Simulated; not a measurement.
**Collinear magnetic orders of MnSb2O6**

Wanted: the moments of MnSb2O6 and the energy of each order that was tried.

Method: PBEsol with U = 4 eV on Mn d; plane-wave spin-polarised DFT, collinear, default PAW files, self-consistent single point.

Experimental background.

For MnSb2O6, trigonal chiral P321 (powder, 2.6 K), “Neutron scattering sum rules, symmetric exchanges, and helicoidal magnetism in MnSb2O6” (2023, arxiv:2304.05732) quotes earlier work: moment (ordered moment per Mn2+) 4.6 μB [from the authors' earlier powder diffraction; ordered moment reduced from the full S=5/2 …].

Most raw output is cut from this account.

In doubt: warnings of the run leave room for a lower electronic state (step 2), so energies may not be the lowest and differences between runs may mislead.

### 1. Set-up

It takes space group P321 (No. 150, trigonal). Conventional cell: a = 8.802 Å, b = 8.802 Å, c = 4.721 Å, α = 90.00°, β = 90.00°, γ = 120.00°. Nearest to Mn lie 6 O at 2.15 to 2.23 Å. Nearest to Sb lie 6 O at 2.00 to 2.02 Å. Sb has 6 O at 1.95 Å nearest. Nearest to Sb lie 6 O at 1.96 to 1.97 Å. Nearest to O lie 2 Sb at 1.95 to 2.01 Å and 1 Mn at 2.23 Å. Nearest to O lie 2 Sb at 1.96 to 2.02 Å and 1 Mn at 2.18 Å. Farther neighbours and most contacts between anions are not listed.

### 2. Order 1, typed as ferro +++

The first start has every moment pointing the same way.

File input.yaml:

```yaml
crystal:
  lattice:
    - [8.802, 0.0, 0.0]
    - [-4.401, 7.6227556041, 0.0]
    - [0.0, 0.0, 4.721]
  atoms:
    - { symbol: Mn, position: [0.638, 0.0, 0.0], spin: 4.5 }
    - { symbol: Mn, position: [0.0, 0.638, 0.0], spin: 4.5 }
    - { symbol: Mn, position: [0.362, 0.362, 0.0], spin: 4.5 }
    - { symbol: Sb, position: [0.3074, 0.0, 0.5] }
    - { symbol: Sb, position: [0.0, 0.3074, 0.5] }
    - { symbol: Sb, position: [0.6926, 0.6926, 0.5] }
    - { symbol: Sb, position: [0.0, 0.0, 0.0] }
    - { symbol: Sb, position: [0.3333333333, 0.6666666667, 0.507] }
[... 15 atom lines left out ...]
    - { symbol: O, position: [0.1174, 0.5276, 0.73] }
    - { symbol: O, position: [0.5898, 0.4724, 0.27] }
    - { symbol: O, position: [0.8826, 0.4102, 0.27] }
    - { symbol: O, position: [0.5276, 0.1174, 0.27] }
magnetization:
  spin_polarized: true
kpoints:
  mp_grid: { grid: [4, 4, 6] }
hamiltonian:
  xc: pbesol
  hubbard:
    sites: [{ species: Mn, l: d, u_eff: 4.0 }]
    projectors: ortho-atomic
scf:
  occupations: { method: fermi_dirac, width: 0.02 }
checkpoint:
  write: ground.run
  compress: false
  write_wavefunctions: false
  write_every: 100000
```

On the command line:

```sh
$ dft run input.yaml --threads 32 --pin off --max-ram 92160MiB --backend cuda --events-out ev --progress --plain --runs-dir out --max-vram 78GiB
```

It took 2.5 s on 1 × NVIDIA GB200 with 32 threads of Arm Neoverse V2, shared host; peak memory 1.4 GiB.

Site moment by element, in μB:

```tsv
element	atoms	mean	spread (r.m.s.)	least	largest
Mn	3	4.22	0.00	4.22	4.22
Sb	6	0.01	0.00	0.00	0.01
O	18	0.02	0.00	0.02	0.02
```

The atoms farthest from the mean of their element:

```tsv
atom	x, y, z (Å)	site moment (μB)
Sb7	0.00, 0.00, 0.00	0.00
Sb4	2.71, 0.00, 2.36	0.01
Sb5	-1.35, 2.34, 2.36	0.01
Sb6	3.05, 5.28, 2.36	0.01
Sb8	0.00, 5.08, 2.39	0.01
Sb9	4.40, 2.54, 2.33	0.01
O24	-1.29, 4.02, 3.45	0.02
O23	-0.27, 6.73, 3.45	0.02
```

The run ends ferromagnetic, with moments up to 4.22 μB.

### 3. Start 2: ferri ++−

Opposed moments come next; the k mesh has the same density, so that energies compare.

To compare like with like, the orbital state of the lowest run so far is carried over.

input.yaml, as its differences from that of step 2:

```diff
@@ -8,3 +8,3 @@
     - { symbol: Mn, position: [0.0, 0.638, 0.0], spin: 4.5 }
-    - { symbol: Mn, position: [0.362, 0.362, 0.0], spin: 4.5 }
+    - { symbol: Mn, position: [0.362, 0.362, 0.0], spin: -4.5 }
     - { symbol: Sb, position: [0.3074, 0.0, 0.5] }
@@ -40,3 +40,49 @@
   hubbard:
-    sites: [{ species: Mn, l: d, u_eff: 4.0 }]
+    occupation_matrices:
+      a0_more:
+        matrix:
+          - [0.9977, 0.0, -0.0003, 0.0012, 0.0]
+          - [0.0, 0.9919, 0.0, 0.0, 0.003]
+          - [-0.0003, 0.0, 0.992, 0.0038, 0.0]
+          - [0.0012, 0.0, 0.0038, 0.9917, 0.0]
+          - [0.0, 0.003, 0.0, 0.0, 0.9941]
+      a0_less:
+        matrix:
+          - [0.0271, 0.0, 0.005, -0.0023, 0.0]
+          - [0.0, 0.0669, 0.0, 0.0, -0.0311]
+          - [0.005, 0.0, 0.0661, -0.0334, 0.0]
+          - [-0.0023, 0.0, -0.0334, 0.0407, 0.0]
+          - [0.0, -0.0311, 0.0, 0.0, 0.0439]
+      a1_more:
+        matrix:
+          - [0.9977, 0.0003, 0.0002, -0.0006, -0.001]
+          - [0.0003, 0.992, 0.0, 0.0004, 0.0036]
+          - [0.0002, 0.0, 0.9919, 0.0032, 0.0004]
+          - [-0.0006, 0.0004, 0.0032, 0.9935, -0.0011]
+          - [-0.001, 0.0036, 0.0004, -0.0011, 0.9923]
+      a1_less:
+        matrix:
+          - [0.0271, -0.0044, -0.0025, 0.0011, 0.002]
+          - [-0.0044, 0.0663, -0.0003, -0.001, -0.0329]
+          - [-0.0025, -0.0003, 0.0667, -0.0317, -0.001]
+          - [0.0011, -0.001, -0.0317, 0.0431, -0.0014]
+          - [0.002, -0.0329, -0.001, -0.0014, 0.0415]
+      a2_more:
+        matrix:
+          - [0.9977, -0.0003, 0.0002, -0.0006, 0.001]
+          - [-0.0003, 0.992, 0.0, -0.0004, 0.0036]
+          - [0.0002, 0.0, 0.9919, 0.0032, -0.0004]
+          - [-0.0006, -0.0004, 0.0032, 0.9935, 0.0011]
+          - [0.001, 0.0036, -0.0004, 0.0011, 0.9923]
+      a2_less:
+        matrix:
+          - [0.0271, 0.0044, -0.0025, 0.0011, -0.002]
+          - [0.0044, 0.0663, 0.0003, 0.001, -0.0329]
+          - [-0.0025, 0.0003, 0.0667, -0.0317, 0.001]
+          - [0.0011, 0.001, -0.0317, 0.0431, 0.0014]
+          - [-0.002, -0.0329, 0.001, 0.0014, 0.0415]
+    sites:
+      - { site: 0, l: d, u_eff: 4.0, starting_ns: [{ spin: up, occupation_matrix: a0_more }, { spin: down, occupation_matrix: a0_less }] }
+      - { site: 1, l: d, u_eff: 4.0, starting_ns: [{ spin: up, occupation_matrix: a1_more }, { spin: down, occupation_matrix: a1_less }] }
+      - { site: 2, l: d, u_eff: 4.0, starting_ns: [{ spin: up, occupation_matrix: a2_less }, { spin: down, occupation_matrix: a2_more }] }
     projectors: ortho-atomic
@@ -44,2 +90,3 @@
   occupations: { method: fermi_dirac, width: 0.02 }
+  lower_state_search: "off"
 checkpoint:
```

Run time: 4.6 s. Hardware: 1 × NVIDIA GB200 with 32 threads; peak memory 1.8 GiB.

Site moment by element, in μB:

```tsv
element	atoms	mean	spread (r.m.s.)	least	largest
Mn	3	1.41	3.98	-4.22	4.22
Sb	6	0.00	0.00	0.00	0.00
O	18	0.01	0.01	-0.01	0.02
```

The atoms farthest from the mean of their element:

```tsv
atom	x, y, z (Å)	site moment (μB)
Mn3	1.59, 2.76, 0.00	-4.22
Mn1	5.62, 0.00, 0.00	4.22
Mn2	-2.81, 4.86, 0.00	4.22
O11	0.04, 1.61, 3.61	-0.01
O14	1.37, 0.83, 1.11	-0.01
O22	1.56, 4.50, 3.45	-0.01
O25	3.11, 3.60, 1.27	-0.01
O26	5.96, 3.13, 1.27	0.02
```

The run ends ferrimagnetic, with moments up to 4.22 μB, 0.502 meV an atom below the first run in free energy.

### 4. Run 3 (ferro +++)

The density is converged from the given moments; the state reached depends on that start.

An open shell under U can end in several orbital states, so this order is run again from the occupation matrices of the lowest run so far.

File input.yaml:

```yaml
crystal:
  lattice:
    - [8.802, 0.0, 0.0]
    - [-4.401, 7.6227556041, 0.0]
    - [0.0, 0.0, 4.721]
  atoms:
    - { symbol: Mn, position: [0.638, 0.0, 0.0], spin: 4.5 }
    - { symbol: Mn, position: [0.0, 0.638, 0.0], spin: 4.5 }
    - { symbol: Mn, position: [0.362, 0.362, 0.0], spin: 4.5 }
    - { symbol: Sb, position: [0.3074, 0.0, 0.5] }
    - { symbol: Sb, position: [0.0, 0.3074, 0.5] }
    - { symbol: Sb, position: [0.6926, 0.6926, 0.5] }
    - { symbol: Sb, position: [0.0, 0.0, 0.0] }
    - { symbol: Sb, position: [0.3333333333, 0.6666666667, 0.507] }
[... 15 atom lines left out ...]
    - { symbol: O, position: [0.1174, 0.5276, 0.73] }
    - { symbol: O, position: [0.5898, 0.4724, 0.27] }
    - { symbol: O, position: [0.8826, 0.4102, 0.27] }
    - { symbol: O, position: [0.5276, 0.1174, 0.27] }
magnetization:
  spin_polarized: true
kpoints:
  mp_grid: { grid: [4, 4, 6] }
hamiltonian:
  xc: pbesol
  hubbard:
    occupation_matrices:
      a0_more:
        matrix:
          - [0.9977, 0.0, -0.0003, 0.0012, 0.0]
          - [0.0, 0.9917, 0.0, 0.0, 0.003]
          - [-0.0003, 0.0, 0.9918, 0.004, 0.0]
          - [0.0012, 0.0, 0.004, 0.9915, 0.0]
          - [0.0, 0.003, 0.0, 0.0, 0.994]
      a0_less:
        matrix:
          - [0.0272, 0.0, 0.005, -0.0023, 0.0001]
          - [0.0, 0.0671, -0.0001, 0.0, -0.0312]
          - [0.005, -0.0001, 0.0664, -0.0336, 0.0]
          - [-0.0023, 0.0, -0.0336, 0.0411, 0.0]
          - [0.0001, -0.0312, 0.0, 0.0, 0.0442]
      a1_more:
        matrix:
          - [0.9977, 0.0003, 0.0002, -0.0006, -0.0011]
          - [0.0003, 0.9918, 0.0, 0.0004, 0.0037]
          - [0.0002, 0.0, 0.9918, 0.0033, 0.0004]
          - [-0.0006, 0.0004, 0.0033, 0.9933, -0.0011]
          - [-0.0011, 0.0037, 0.0004, -0.0011, 0.9921]
      a1_less:
        matrix:
          - [0.0272, -0.0044, -0.0025, 0.0011, 0.002]
          - [-0.0044, 0.0667, -0.0003, -0.001, -0.0331]
          - [-0.0025, -0.0003, 0.0669, -0.0318, -0.001]
          - [0.0011, -0.001, -0.0318, 0.0434, -0.0013]
          - [0.002, -0.0331, -0.001, -0.0013, 0.0418]
      a2_more:
        matrix:
          - [0.9977, -0.0003, 0.0002, -0.0006, 0.0011]
          - [-0.0003, 0.9917, 0.0, -0.0004, 0.0038]
          - [0.0002, 0.0, 0.9916, 0.0033, -0.0004]
          - [-0.0006, -0.0004, 0.0033, 0.9932, 0.0011]
          - [0.0011, 0.0038, -0.0004, 0.0011, 0.9919]
      a2_less:
        matrix:
          - [0.0273, 0.0043, -0.0025, 0.0012, -0.002]
          - [0.0043, 0.0668, 0.0003, 0.0011, -0.0332]
          - [-0.0025, 0.0003, 0.0671, -0.032, 0.0011]
          - [0.0012, 0.0011, -0.032, 0.0437, 0.0013]
          - [-0.002, -0.0332, 0.0011, 0.0013, 0.0422]
    sites:
      - { site: 0, l: d, u_eff: 4.0, starting_ns: [{ spin: up, occupation_matrix: a0_more }, { spin: down, occupation_matrix: a0_less }] }
      - { site: 1, l: d, u_eff: 4.0, starting_ns: [{ spin: up, occupation_matrix: a1_more }, { spin: down, occupation_matrix: a1_less }] }
      - { site: 2, l: d, u_eff: 4.0, starting_ns: [{ spin: up, occupation_matrix: a2_more }, { spin: down, occupation_matrix: a2_less }] }
    projectors: ortho-atomic
scf:
  occupations: { method: fermi_dirac, width: 0.02 }
  lower_state_search: "off"
checkpoint:
  write: ground.run
  compress: false
  write_wavefunctions: false
  write_every: 100000
```

The job ended after 5.1 s (1 × NVIDIA GB200 with 32 threads; peak memory 1.9 GiB).

Site moment by element, in μB:

```tsv
element	atoms	mean	spread (r.m.s.)	least	largest
Mn	3	4.22	0.00	4.22	4.22
Sb	6	0.01	0.00	0.00	0.01
O	18	0.02	0.00	0.02	0.02
```

The atoms farthest from the mean of their element:

```tsv
atom	x, y, z (Å)	site moment (μB)
Sb7	0.00, 0.00, 0.00	0.00
Sb4	2.71, 0.00, 2.36	0.01
Sb5	-1.35, 2.34, 2.36	0.01
Sb6	3.05, 5.28, 2.36	0.01
Sb8	0.00, 5.08, 2.39	0.01
Sb9	4.40, 2.54, 2.33	0.01
O26	5.96, 3.13, 1.27	0.02
O23	-0.27, 6.73, 3.45	0.02
```

The run ends ferromagnetic, with moments up to 4.22 μB.

It ends on the same state as the earlier run of this order.

### 5. Ranking

Lowest of the starts tried; no proof of the ground state. Ranking, by row:

```tsv
typed order	final state	order kept	energy over the lowest (meV an atom)	energy (meV a magnetic atom)	largest moment (μB)	net moment (μB a cell)	atoms
ferri ++-	ferrimagnetic	yes	0	0	4.221	5	27
ferro +++	ferromagnetic	yes	0.502	4.515	4.223	15	27
```

### 6. Summary of results

| Item | Value |
| --- | --- |
| lowest state found | ferrimagnetic (typed ferri ++−) |
| largest site moment in that state | 4.22 μB |
| net moment a cell in that state | 5 μB |
| next state | ferromagnetic, 4.52 meV a magnetic atom higher |

What this shows: Of the runs that finished, the ferrimagnetic state from the start «ferri ++−» lies lowest, with moments up to 4.22 μB, 4.5 meV a magnetic atom below the next, a ferromagnetic state. The moments on Mn change by no more than 1 % between the orders, so they keep their size. A coupling run on the lowest state with moments reads a negative rotation (-5.6 meV a cell at q = (0.00, 0.00, 0.17) of its cell, a point of a coarse mesh), so another order, collinear or not, may lie lower; for orders in the ranking the self-consistent energies outweigh this reading.

**Limits.** Only the starts of this study were tried, which is no proof of the ground state: further patterns and wavevectors are not in the ranking. Computed site moments are spin alone, inside a sphere; measured ones hold the orbital part as well. The cell is a database entry; whether it is the phase that this substance takes at low temperature was not checked, so the results belong to this structure alone. The program's own search for lower states was off in the run that this rests on.

Calculation against experiment:

| quantity | measured | PBEsol with U = 4 eV on Mn d |
| --- | --- | --- |
| moment (Mn) (μB) | 4.6 | 4.22 (-8.2 %) |

Measured values from arxiv:2304.05732 (2023).

**Verdict.** The moment is off by -8.2 %. No cell relaxation is part of this session.

[Logs and program files are shortened in this print: banners, set-up blocks, solver, clock and traceback lines can be left out without a mark of their own.]

[Logs are printed without paths, hosts, clocks, repeated set-up lines and the standing remarks that a program may print on its own settings, such as how far it seeks lower states.]

[Hosts, paths, dates, database ids (printed as entryN), source tags and the programs' standing remarks are cut or masked in the printed files.]

[Where a cell is said to come from a database of computed structures, the database is the Materials Project.]
